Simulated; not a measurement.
## Charge state 0 of Lu_Si in Si3N4 (P6_3/m)

Wanted: the geometry of Lu_Si at charge 0 in Si3N4 (P6_3/m), and the states that it brings. We take a cell of 126 host atoms with 1 Si taken out and 1 Lu put in.

Calculated with an electronic-structure code; plane-wave PAW DFT, PBEsol; relaxation and single points of a defect supercell.

**1. The starting structure**

The cell holds 126 atoms: 53 Si, 72 N and 1 Lu. Cell: a = 13.206 Å, b = 13.206 Å, c = 8.731 Å, α = 90.0°, β = 90.0°, γ = 120.0°. It derives from Si3N4 (space group P6_3/m). Nearest the centre at fractional (0.353, 0.473, 0.583): Lu44 at 0.00 Å, N62 at 1.73 Å, N113 at 1.74 Å, N71 at 1.74 Å, N67 at 1.74 Å, Si86 at 2.91 Å, Si2 at 2.91 Å, Si56 at 3.00 Å.

Screening for the image-charge correction: ε∞ = (4.29, 4.29, 4.37), ε0 = (8.29, 8.29, 8.25), from a response run on this crystal (DFPT, PBEsol) at that run's own cell.

The cell's shortest repeat is 8.7 Å.

Spin is on, and the cell's moment is fixed at 1 μB.

**2. Relaxing the atoms, PBEsol**

Each atom starts 0.05 Å or so off its site in a random direction: a symmetric start keeps its symmetry, and would miss off-centre moves and Jahn–Teller distortions. Forces are taken at one point at (¼, ¼, ¼). The electron count is odd, so at least one spin is unpaired; this run locks the moment at 1 μB.

A first try with fixed occupations did not converge (81 cycles in all, 3.8 min). This run has a Fermi–Dirac width of 0.01 eV.

q0_M1.relax_smeared/input.yaml

```yaml
crystal:
  lattice:
    - [11.43668588, 6.60297367, 0.0]
    - [-11.43668588, 6.60297367, 0.0]
    - [0.0, 0.0, 2.91025578]
  atoms:
    - { symbol: Si, position: [0.01950046, 0.80655545, 0.75] }
    - { symbol: Si, position: [0.3528338, 0.47322211, 0.75] }
    - { symbol: Si, position: [0.68616713, 0.13988878, 0.75] }
    - { symbol: Si, position: [0.21294502, 0.01950046, 0.25] }
    - { symbol: Si, position: [0.54627835, 0.68616713, 0.25] }
    - { symbol: Si, position: [0.87961168, 0.3528338, 0.25] }
    - { symbol: Si, position: [0.13988878, 0.45372165, 0.25] }
    - { symbol: Si, position: [0.47322211, 0.12038832, 0.25] }
    - { symbol: Si, position: [0.80655545, 0.78705498, 0.25] }
    - { symbol: Si, position: [0.19344455, 0.21294502, 0.75] }
    - { symbol: Si, position: [0.52677789, 0.87961168, 0.75] }
    - { symbol: Si, position: [0.86011122, 0.54627835, 0.75] }
    - { symbol: Si, position: [0.12038832, 0.6471662, 0.75] }
    - { symbol: Si, position: [0.45372165, 0.31383287, 0.75] }
    - { symbol: Si, position: [0.78705498, 0.98049954, 0.75] }
    - { symbol: Si, position: [0.31383287, 0.86011122, 0.25] }
    - { symbol: Si, position: [0.6471662, 0.52677789, 0.25] }
    - { symbol: Si, position: [0.98049954, 0.19344455, 0.25] }
    - { symbol: "N", position: [0.0, 0.66666667, 0.75] }
    - { symbol: "N", position: [0.33333333, 0.33333333, 0.75] }
    - { symbol: "N", position: [0.66666667, 0.0, 0.75] }
    - { symbol: "N", position: [0.0, 0.33333333, 0.25] }
    - { symbol: "N", position: [0.33333333, 0.0, 0.25] }
    - { symbol: "N", position: [0.66666667, 0.66666667, 0.25] }
    - { symbol: "N", position: [0.21345843, 0.45653274, 0.75] }
    - { symbol: "N", position: [0.54679176, 0.12319941, 0.75] }
    - { symbol: "N", position: [0.8801251, 0.78986608, 0.75] }
    - { symbol: "N", position: [0.09025902, 0.8801251, 0.25] }
    - { symbol: "N", position: [0.42359235, 0.54679176, 0.25] }
    - { symbol: "N", position: [0.75692569, 0.21345843, 0.25] }
    - { symbol: "N", position: [0.12319941, 0.57640765, 0.25] }
    - { symbol: "N", position: [0.45653274, 0.24307431, 0.25] }
    - { symbol: "N", position: [0.78986608, 0.90974098, 0.25] }
    - { symbol: "N", position: [0.21013392, 0.09025902, 0.75] }
    - { symbol: "N", position: [0.54346726, 0.75692569, 0.75] }
    - { symbol: "N", position: [0.87680059, 0.42359235, 0.75] }
    - { symbol: "N", position: [0.1198749, 0.21013392, 0.25] }
    - { symbol: "N", position: [0.45320824, 0.87680059, 0.25] }
    - { symbol: "N", position: [0.78654157, 0.54346726, 0.25] }
    - { symbol: "N", position: [0.24307431, 0.78654157, 0.75] }
    - { symbol: "N", position: [0.57640765, 0.45320824, 0.75] }
    - { symbol: "N", position: [0.90974098, 0.1198749, 0.75] }
  supercell: [1, 1, 3]
  defects: [{ substitution: { at: 43, symbol: Lu } }]
basis:
  ecutwfc: 420
  xc_grid: 2
hamiltonian:
  xc: pbesol
  pseudopotentials: { kind: paw, paw: { folder: soft_1 }, xc_functional: pbe }
kpoints:
  mp_grid: { grid: [1, 1, 1], shift: [0.25, 0.25, 0.25] }
magnetization:
  spin_polarized: true
  initial_magnetization: 1
  spin_locking: { lock_magnetization: hard }
scf:
  occupations: { method: fermi_dirac, width: 0.01 }
  max_iter: 60
output:
  forces: true
  charged_corrections: { epsilon: [4.29, 4.29, 4.37], static_epsilon: [8.29, 8.29, 8.25] }
relax:
  f_tol: 0.02
  max_steps: 80
  random_displacement: { amplitude: 0.05, seed: 6701 }
checkpoint:
  write: "../q0_M1.relax_smeared.run"
  compress: false
  write_wavefunctions: true
  write_every: 100000
```

On the command line:

```
dft run input.yaml --threads 4 --pin off --max-ram 15073MiB --backend cpu --events-out ev --progress --plain --runs-dir out
```

Numbers of over 12 decimals in the logs are rounded to 6 here.

What it wrote:

```text
[... repeated set-up lines and file paths are left out, and long positions are rounded to six places ...]
Engine: dft, x86_64-unknown-linux-gnu
Pseudopotentials: kind: paw
Pseudopotential: Si, paw, valence charge 4, recommended cutoff 420 eV (normal), soft_1/Si.paw
Pseudopotential: N, paw, valence charge 5, recommended cutoff 420 eV (normal), soft_1/N.paw
Pseudopotential: Lu, paw, valence charge 25, recommended cutoff 420 eV (normal), soft_1/Lu.paw
Functional definition: PBEsol
  exchange = pbesol_x
  correlation = pbesol_c
Crystal: 126 atoms, lattice volume = 1318.628 Å³
Basis set: ecut = 420 eV, 25805 PW (Γ), exchange–correlation on 180×180×120 points (8 copies of the dense FFT grid, shifted against one another)
Bands: 425, of which v1, the nominal top of the filled ones, is band 299 counted from 1 (298 counted from 0)
Symmetry: 1 space group operations
k-points: 1
Non-local potential: Si, projectors of the file, l = 0: 2, l = 1: 2, l = 2: 1
Non-local potential: N, projectors of the file, l = 0: 2, l = 1: 2, l = 2: 1
Non-local potential: Lu, projectors of the file, l = 0: 3, l = 1: 2, l = 2: 2, l = 3: 3
PAW form: soft (Blöchl's): semilocal exchange-correlation on the pseudo side does not see the compensation charge
PAW frozen core: Si, regenerated for the run's functional, and the local potential with it (the file was generated under x = pbe(κ = 0.804, μ = 0.219515), c = pbe(β = 0.066725))
PAW frozen core: N, regenerated for the run's functional, and the local potential with it (the file was generated under x = pbe(κ = 0.804, μ = 0.219515), c = pbe(β = 0.066725))
PAW frozen core: Lu, regenerated for the run's functional, and the local potential with it (the file was generated under x = pbe(κ = 0.804, μ = 0.219515), c = pbe(β = 0.066725))
PAW one-centre angular grid: Si, 110 points (default); XC on 64 Gauss nodes
PAW one-centre angular grid: N, 110 points (default); XC on 64 Gauss nodes
PAW one-centre angular grid: Lu, 590 points (default); XC on 64 Gauss nodes
Initial density: superposition of atomic densities (chi_scale 0.1, normalization cell, long waves kept (reshape's long-wave potential 0.71 eV rms))
Starting moments: Σ|m| = 1 μB on 126 of 126 sites
Initial wavefunctions: pseudopotential atomic-orbital guess
Functional: x = pbesol(κ = 0.804, μ = 0.123457), c = pbesol(β = 0.046)
SCF iter   1: F=—  HF=-75063.139434 eV  |F-HF|=—  |Δ(HF+E_count)|=         —  Δρ=7.56e-2 (↑7.56e-2 ↓7.52e-2)  dr2=3.88e2  dr2_m=6.70e-2  M=1.000 μB ∫|m|=1.013 μB  β_m=0.30  ethr=3.10e-3  ⟨swp⟩=6.0  Hψ=3484  notcnv=0  defer=232
preconditioner: auto → Resta (q_TF=auto, 2.391 Å⁻¹)  ε∞=3.7  [insulator: Δε(μ)=0.114 eV  Ē_g=15.244 eV  σ=0.010 eV  W_gap=0.99  n_scr=294 (ndim 8)  ℏωp=24.8 eV  f_vac=0.011  D(μ)=0.70/eV (n_scr^D=0)  ε∞_Penn≈3.7]
spin=Collinear: Resta preconditioning applied to the charge; magnetization (m = ρ↑ − ρ↓) channel mixes plain (no charge-response kernel on spin).
SCF iter   2: F=—  HF=-74974.182207 eV  |F-HF|=—  |Δ(HF+E_count)|=    8.90e1  Δρ=3.99e-2 (↑3.99e-2 ↓3.96e-2)  dr2=1.14e2  dr2_m=1.14e-2  M=1.000 μB ∫|m|=1.017 μB  β_m=0.45  ethr=3.10e-3  ⟨swp⟩=4.0  Hψ=2037  notcnv=0  defer=240
SCF iter   3: F=—  HF=-74941.538068 eV  |F-HF|=—  |Δ(HF+E_count)|=    3.26e1  Δρ=1.53e-2 (↑1.44e-2 ↓1.53e-2)  dr2=7.16e0  dr2_m=5.65e-2  M=1.000 μB ∫|m|=1.096 μB  β_m=0.49  ethr=3.10e-3  ⟨swp⟩=5.0  Hψ=2218  notcnv=0  defer=244
SCF iter   4: F=—  HF=-74941.659878 eV  |F-HF|=—  |Δ(HF+E_count)|=   1.22e-1  Δρ=2.98e-2 (↑8.69e-3 ↓2.98e-2)  dr2=1.46e1  dr2_m=1.75e0  M=1.000 μB ∫|m|=1.166 μB  β_m=0.44  ethr=1.20e-3  ⟨swp⟩=10.0  Hψ=1248  notcnv=0  defer=244  recentre
SCF iter   5: F=—  HF=-74941.346707 eV  |F-HF|=—  |Δ(HF+E_count)|=   3.13e-1  Δρ=1.17e-2 (↑7.85e-3 ↓1.17e-2)  dr2=5.03e0  dr2_m=1.48e-1  M=1.000 μB ∫|m|=1.071 μB  β_m=0.44  ethr=1.20e-3  ⟨swp⟩=5.0  Hψ=1827  notcnv=0  defer=244
SCF iter   6: F=—  HF=-74940.667269 eV  |F-HF|=—  |Δ(HF+E_count)|=   6.79e-1  Δρ=9.31e-3 (↑2.80e-3 ↓9.31e-3)  dr2=1.96e0  dr2_m=2.05e-1  M=1.000 μB ∫|m|=1.099 μB  β_m=0.37  ethr=8.43e-4  ⟨swp⟩=5.0  Hψ=1592  notcnv=0  defer=244
SCF iter   7: F=—  HF=-74940.393847 eV  |F-HF|=—  |Δ(HF+E_count)|=   2.73e-1  Δρ=6.02e-3 (↑1.06e-3 ↓6.02e-3)  dr2=5.17e-1  dr2_m=1.20e-1  M=1.000 μB ∫|m|=1.067 μB  β_m=0.53  ethr=3.29e-4  ⟨swp⟩=5.0  Hψ=1224  notcnv=0  defer=246
SCF iter   8: F=—  HF=-74940.349509 eV  |F-HF|=—  |Δ(HF+E_count)|=   4.43e-2  Δρ=3.94e-3 (↑7.28e-4 ↓3.94e-3)  dr2=2.20e-1  dr2_m=5.26e-2  M=1.000 μB ∫|m|=1.069 μB  β_m=0.64  ethr=8.66e-5  ⟨swp⟩=5.0  Hψ=1000  notcnv=0  defer=246
SCF iter   9: F=—  HF=-74940.351739 eV  |F-HF|=—  |Δ(HF+E_count)|=   2.23e-3  Δρ=2.83e-3 (↑4.25e-4 ↓2.83e-3)  dr2=1.31e-1  dr2_m=2.24e-2  M=1.000 μB ∫|m|=1.062 μB  β_m=0.72  ethr=3.69e-5  ⟨swp⟩=8.0  Hψ=1159  notcnv=0  defer=244
SCF iter  10: F=—  HF=-74940.352437 eV  |F-HF|=—  |Δ(HF+E_count)|=   6.98e-4  Δρ=1.50e-3 (↑3.87e-4 ↓1.50e-3)  dr2=4.65e-2  dr2_m=5.28e-3  M=1.000 μB ∫|m|=1.074 μB  β_m=0.55  ethr=2.20e-5  ⟨swp⟩=3.0  Hψ=1584  notcnv=0  defer=244
SCF iter  11: F=—  HF=-74940.348677 eV  |F-HF|=—  |Δ(HF+E_count)|=   3.76e-3  Δρ=9.15e-4 (↑1.20e-4 ↓9.15e-4)  dr2=1.35e-2  dr2_m=2.64e-3  M=1.000 μB ∫|m|=1.068 μB  β_m=0.55  ethr=7.80e-6  ⟨swp⟩=4.0  Hψ=1220  notcnv=0  defer=244
SCF iter  12: F=—  HF=-74940.348254 eV  |F-HF|=—  |Δ(HF+E_count)|=   4.23e-4  Δρ=2.28e-4 (↑8.48e-5 ↓2.28e-4)  dr2=1.21e-3  dr2_m=1.62e-4  M=1.000 μB ∫|m|=1.067 μB  β_m=0.78  ethr=2.26e-6  ⟨swp⟩=2.0  Hψ=644  notcnv=0  defer=244
SCF iter  13: F=—  HF=-74940.348764 eV  |F-HF|=—  |Δ(HF+E_count)|=   5.10e-4  Δρ=2.34e-4 (↑6.50e-5 ↓2.34e-4)  dr2=1.31e-3  dr2_m=1.11e-4  M=1.000 μB ∫|m|=1.066 μB  β_m=0.78  ethr=2.03e-7  ⟨swp⟩=2.0  Hψ=1455  notcnv=0  defer=244
SCF iter  14: F=—  HF=-74940.348773 eV  |F-HF|=—  |Δ(HF+E_count)|=   9.42e-6  Δρ=1.29e-4 (↑2.40e-5 ↓1.29e-4)  dr2=3.29e-4  dr2_m=4.21e-5  M=1.000 μB ∫|m|=1.067 μB  β_m=0.70  ethr=2.03e-7  ⟨swp⟩=2.0  Hψ=1204  notcnv=0  defer=244
SCF iter  15: F=—  HF=-74940.348777 eV  |F-HF|=—  |Δ(HF+E_count)|=   4.21e-6  Δρ=2.91e-5 (↑1.11e-5 ↓2.91e-5)  dr2=2.29e-5  dr2_m=2.01e-6  M=1.000 μB ∫|m|=1.067 μB  β_m=0.71  ethr=5.50e-8  ⟨swp⟩=2.0  Hψ=1203  notcnv=0  defer=244
SCF iter  16: F=—  HF=-74940.348787 eV  |F-HF|=—  |Δ(HF+E_count)|=   9.51e-6  Δρ=1.23e-5 (↑7.16e-6 ↓1.23e-5)  dr2=5.11e-6  dr2_m=2.28e-7  M=1.000 μB ∫|m|=1.067 μB  β_m=0.63  ethr=1.68e-9  ⟨swp⟩=4.0  Hψ=2152  notcnv=0
SCF iter  17: F=—  HF=-74940.348789 eV  |F-HF|=—  |Δ(HF+E_count)|=   1.85e-6  Δρ=1.01e-5 (↑2.45e-6 ↓1.01e-5)  dr2=2.33e-6  dr2_m=2.42e-7  M=1.000 μB ∫|m|=1.067 μB  β_m=0.58  ethr=8.56e-10  ⟨swp⟩=3.0  Hψ=1971  notcnv=0
[...]
relax step   4: F+E_penalty+E_count = -74951.81542477 eV  Δ(F+E_penalty+E_count) = -8.078e-2 eV  max|allowed force component| = 1.067e-1 eV/Å  Δτ_max = 0.0391 Å  (10 SCF iters, dr2 threshold 1.26e-5 eV, accepted)
relax step   5: F+E_penalty+E_count = -74951.82014293 eV  Δ(F+E_penalty+E_count) = -4.718e-3 eV  max|allowed force component| = 4.003e-2 eV/Å  Δτ_max = 0.0071 Å  (10 SCF iters, dr2 threshold 7.12e-7 eV, accepted)
relax step   6: F+E_penalty+E_count = -74951.81978050 eV  Δ(F+E_penalty+E_count) = +3.624e-4 eV  max|allowed force component| = 8.404e-2 eV/Å  Δτ_max = 0.0159 Å  (12 SCF iters, rejected (line search))
relax step   7: F+E_penalty+E_count = -74951.82098804 eV  Δ(F+E_penalty+E_count) = -8.451e-4 eV  max|allowed force component| = 2.111e-2 eV/Å  Δτ_max = 0.0080 Å  (10 SCF iters, accepted)
SCF iter   1: F=—  HF=-74951.823006 eV  |F-HF|=—  |Δ(HF+E_count)|=         —  Δρ=5.65e-4 (↑2.52e-4 ↓5.65e-4)  dr2=1.13e-2  dr2_m=7.35e-4  M=1.000 μB ∫|m|=1.081 μB  β_m=0.30  ethr=2.76e-5  ⟨swp⟩=5.0  Hψ=2210  notcnv=0  defer=174
SCF iter   2: F=—  HF=-74951.823011 eV  |F-HF|=—  |Δ(HF+E_count)|=   5.29e-6  Δρ=9.25e-4 (↑1.75e-4 ↓9.25e-4)  dr2=2.60e-2  dr2_m=2.22e-3  M=1.000 μB ∫|m|=1.082 μB  β_m=0.30  ethr=1.90e-6  ⟨swp⟩=2.0  Hψ=1578  notcnv=0  defer=244
SCF iter   3: F=—  HF=-74951.822026 eV  |F-HF|=—  |Δ(HF+E_count)|=   9.85e-4  Δρ=2.30e-4 (↑1.34e-4 ↓2.30e-4)  dr2=1.95e-3  dr2_m=1.08e-4  M=1.000 μB ∫|m|=1.081 μB  β_m=0.36  ethr=1.90e-6  ⟨swp⟩=2.0  Hψ=1054  notcnv=0  defer=244
SCF iter   4: F=—  HF=-74951.821721 eV  |F-HF|=—  |Δ(HF+E_count)|=   3.06e-4  Δρ=5.05e-5 (↑4.87e-5 ↓5.05e-5)  dr2=8.59e-5  dr2_m=1.77e-6  M=1.000 μB ∫|m|=1.081 μB  β_m=0.50  ethr=3.26e-7  ⟨swp⟩=2.0  Hψ=1212  notcnv=0  defer=244
SCF iter   5: F=—  HF=-74951.821256 eV  |F-HF|=—  |Δ(HF+E_count)|=   4.65e-4  Δρ=2.67e-5 (↑2.18e-5 ↓2.67e-5)  dr2=2.14e-5  dr2_m=4.97e-7  M=1.000 μB ∫|m|=1.081 μB  β_m=0.50  ethr=1.44e-8  ⟨swp⟩=2.0  Hψ=1204  notcnv=0  defer=244
SCF iter   6: F=—  HF=-74951.821253 eV  |F-HF|=—  |Δ(HF+E_count)|=   2.52e-6  Δρ=1.00e-5 (↑7.16e-6 ↓1.00e-5)  dr2=2.90e-6  dr2_m=6.89e-8  M=1.000 μB ∫|m|=1.081 μB  β_m=0.41  ethr=3.58e-9  ⟨swp⟩=2.0  Hψ=1203  notcnv=0  defer=244
SCF iter   7: F=—  HF=-74951.821252 eV  |F-HF|=—  |Δ(HF+E_count)|=   1.62e-6  Δρ=3.07e-6 (↑2.81e-6 ↓3.07e-6)  dr2=3.75e-7  dr2_m=8.27e-9  M=1.000 μB ∫|m|=1.081 μB  β_m=0.50  ethr=4.85e-10  ⟨swp⟩=2.0  Hψ=1204  notcnv=0  defer=244
SCF iter   8: F=—  HF=-74951.821252 eV  |F-HF|=—  |Δ(HF+E_count)|=   1.04e-7  Δρ=2.37e-6 (↑1.42e-6 ↓2.37e-6)  dr2=1.89e-7  dr2_m=1.22e-8  M=1.000 μB ∫|m|=1.081 μB  β_m=0.56  ethr=1.68e-11  ⟨swp⟩=4.0  Hψ=2644  notcnv=0
iter 9 did not close the SCF: its close was put off for a magnetic moment that had not settled (scf_convergence_deferred on its scf_iter line)
SCF iter   9: F=-74951.821252 eV  HF=-74951.821252 eV  |F-HF|=2.55e-8  |Δ(HF+E_count)|=   5.38e-8  Δρ=1.43e-6 (↑6.13e-7 ↓1.43e-6)  dr2=5.60e-8  dr2_m=4.96e-9  M=1.000 μB ∫|m|=1.081 μB  β_m=0.55  ethr=1.68e-11  ⟨swp⟩=3.0  Hψ=2053  notcnv=0
SCF iter  10: F=-74951.821252 eV  HF=-74951.821252 eV  |F-HF|=4.37e-10  |Δ(HF+E_count)|=   7.83e-9  Δρ=3.75e-7 (↑2.51e-7 ↓3.75e-7)  dr2=5.44e-9  dr2_m=2.65e-10  M=1.000 μB ∫|m|=1.081 μB  ethr=9.38e-12  ⟨swp⟩=1.0  Hψ=2061  notcnv=0
SCF 8 converged in 10 iterations: F = -74951.821252 eV  dr2 = 5.44e-9
relax step   8: F+E_penalty+E_count = -74951.82125192 eV  Δ(F+E_penalty+E_count) = -2.639e-4 eV  max|allowed force component| = 1.342e-2 eV/Å  Δτ_max = 0.0129 Å  (10 SCF iters, accepted)
NSCF: frozen V_eff on 1 k-points
the band table was solved once a step of the walk had ended and its energy, with any forces and stress, was formed, with the checks that follow a solve (3752 applications of the Hamiltonian). They found nothing against the state; [...]
SCF converged after 10 iterations
Stability checked in part: among states of this total moment the steps that led to this state did not find it unstable. No probe was made; neither looks for a lower state of another moment (fixed_total_moment; see scf.lower_state_search)
Magnetization: 1.0000 μB (299.0000 up, 298.0000 down)
Absolute magnetization: 1.0831 μB (∫|ρ↑−ρ↓|, with the PAW one-centre terms)
Spin contamination: 0.0007 ħ² per cell (⟨S²⟩ above its minimum at these occupations)
Per-site moments (μB) at R_I (Å): [(-2.4632688165073765e-5, 0.711241), (-0.000131182, 0.686319), (-1.093253857687616e-5, 0.709591), [... 123 left out ...]
Free energy (F): -74951.821252 eV
Harris-Foulkes:  -74951.821252 eV  (|F-HF|=4.37e-10)
Internal energy: -74951.814338 eV  (E = F + TS)
E sigma→0 (E₀):  -74951.817795 eV
Entropy (-TS):   -0.006914 eV (-0.055 meV/atom)
Fermi energy:    8.154856 (↑ 10.445199, ↓ 8.154600) eV
--- Per-component energies (eV) ---
  E_band       = 505.005083
  E_kinetic    = 12357.885116
  E_local      = -27867.002770  (includes V_loc(G=0)·N_el)
  E_nonlocal   = 4340.786591
  E_hartree    = 10673.348841
  E_xc         = -7534.220162
  E_vxc        = -8348.532212  (∫ρ·V_xc dr)
  E_paw        = -42600.258456  (= ΣΔE_a)
  E_vpaw       = -1324.896020  (= ΣTr[D̂ρ^β])
  E_aug_tail   = 0.064735  (compensation charges beyond the density's cutoff)
  E_ewald      = -24327.305949
  E_core_change = 4.887716  (= ΣΔE_core)
  E_smearing   = -0.006914  (= −TS)
  E_closure    = -0.000000  (closes the sum)
  Σ components = -74951.821252   (vs F -74951.821252, Δ=0.00e0)
--- Forces (eV/Å), atoms counted from 1 ---
  atom   1  Si    -0.00022143    -0.00014572     0.00087109
  atom   2  Si    -0.01342039     0.00774477    -0.00004739
  [... 41 atoms left out ...]
  atom  44  Lu     0.00632542    -0.00792846     0.00896416
  [... 2 atoms left out ...]
  atom  47  Si    -0.00420673    -0.00861062    -0.00454324
  [... 4 atoms left out ...]
  atom  52  Si     0.00716767     0.00675401    -0.00349786
  [... 3 atoms left out ...]
  atom  56  Si    -0.00372704    -0.00365420    -0.00203951
  [... 5 atoms left out ...]
  atom  62  N      0.00221000    -0.00049229    -0.00013747
  [... 4 atoms left out ...]
  atom  67  N     -0.00225494    -0.00214392    -0.00356811
  [... 3 atoms left out ...]
  atom  71  N      0.01194750    -0.00321629    -0.00172182
  [... 14 atoms left out ...]
  atom  86  Si    -0.00156427    -0.00030308     0.00226794
  [... 26 atoms left out ...]
  atom 113  N      0.00509722     0.00092118    -0.00720741
  [... 13 atoms left out ...]
  max |Σ_I F_I| component: 1.29e-4 eV/Å
--- Band table (eV) ---
  k-point 0 ↑: bands = ["-44.9362", "-16.1464", "-16.0499", "-15.9682", [... 417 left out ...] "17.3112", "17.3367", "17.3830", "17.3981"]
  k-point 0 ↓: bands = ["-44.9295", "-16.1430", "-16.0432", "-15.9618", [... 417 left out ...] "17.3168", "17.3426", "17.3887", "17.4032"]
--- Relaxed structure (8 steps of the walk, 7 accepted, 0 SCFs on fresh bases) ---
  F+E_penalty+E_count = -74951.82125192 eV   max|allowed force component| = 1.342e-2 eV/Å
  atoms:
    - { symbol: Si, position: [0.018745, 0.805032, 0.248269] }
    - { symbol: Si, position: [0.353521, 0.477796, 0.245489] }
    [... 41 atoms left out ...]
    - { symbol: Lu, position: [0.363080, 0.472161, 0.583431] }
    [... 2 atoms left out ...]
    - { symbol: Si, position: [0.554970, 0.694864, 0.410505] }
    [... 4 atoms left out ...]
    - { symbol: Si, position: [0.185290, 0.198610, 0.583250] }
    [... 3 atoms left out ...]
    - { symbol: Si, position: [0.456337, 0.306276, 0.583084] }
    [... 5 atoms left out ...]
    - { symbol: N, position: [0.327038, 0.300973, 0.583006] }
    [... 4 atoms left out ...]
    - { symbol: N, position: [0.198077, 0.454595, 0.583322] }
    [... 3 atoms left out ...]
    - { symbol: N, position: [0.439562, 0.560823, 0.386738] }
    [... 14 atoms left out ...]
    - { symbol: Si, position: [0.353469, 0.477599, 0.921187] }
    [... 26 atoms left out ...]
    - { symbol: N, position: [0.440154, 0.560333, 0.780026] }
    [... 13 atoms left out ...]
```

It took 8.1 min on 4 threads of Intel Xeon Platinum 8259CL at 2.50GHz (Skylake/Cascade Lake), shared host; peak memory 5.8 GiB; 32 min of CPU time.

Relaxation path:

| step | energy less that of the first step (eV) | largest force component (eV/Å) |
| --- | --- | --- |
| 1 | 0.0000 | 12.4201 |
| 2 | -8.6577 | 4.7203 |
| 3 | -11.3859 | 0.4483 |
| 4 | -11.4666 | 0.1067 |
| 5 | -11.4714 | 0.0400 |
| 6 | -11.4710 | 0.0840 |
| 7 | -11.4722 | 0.0211 |
| 8 | -11.4725 | 0.0134 |

Relaxation step 6 was tried and not accepted.

The atoms that moved most (Å, from the sites as typed, ahead of the random displacement):

| atom | dx | dy | dz | length |
| --- | --- | --- | --- | --- |
| N62 | 0.299 | -0.254 | -0.003 | 0.392 |
| N113 | 0.036 | 0.200 | 0.262 | 0.332 |
| N71 | 0.023 | 0.199 | -0.262 | 0.330 |
| N76 | 0.023 | -0.217 | 0.001 | 0.218 |
| N67 | -0.153 | -0.113 | 0.000 | 0.190 |
| Si52 | 0.072 | -0.147 | -0.001 | 0.164 |
| N35 | -0.005 | 0.145 | -0.034 | 0.149 |
| N119 | -0.005 | 0.143 | 0.032 | 0.147 |

The largest force component ends at 0.0134 eV/Å, within the tolerance of 0.02 eV/Å. The energy fell by 11.47 eV, counted from the randomly displaced start.

Neighbours of Lu44 at the end:

| atom | distance (Å) |
| --- | --- |
| N113 | 2.038 |
| N71 | 2.039 |
| N62 | 2.064 |
| N67 | 2.073 |
| N83 | 2.843 |
| Si86 | 2.954 |
| Si2 | 2.956 |
| Si56 | 3.002 |

(Continued in part 2 of 2.)

[Logs are printed without paths, hosts, clocks, repeated set-up lines and the standing remarks that a program may print on its own settings, such as how far it seeks lower states.]

[Hosts, paths, dates, database ids (printed as entryN), source tags and the programs' standing remarks are cut or masked in the printed files.]

[A defect's name tells the site on which it was built; relaxed atoms can leave that site.]

[For some hosts the program warned that the k-mesh of the response run may be too coarse for force constants and the static dielectric constant; such warnings are not shown here.]
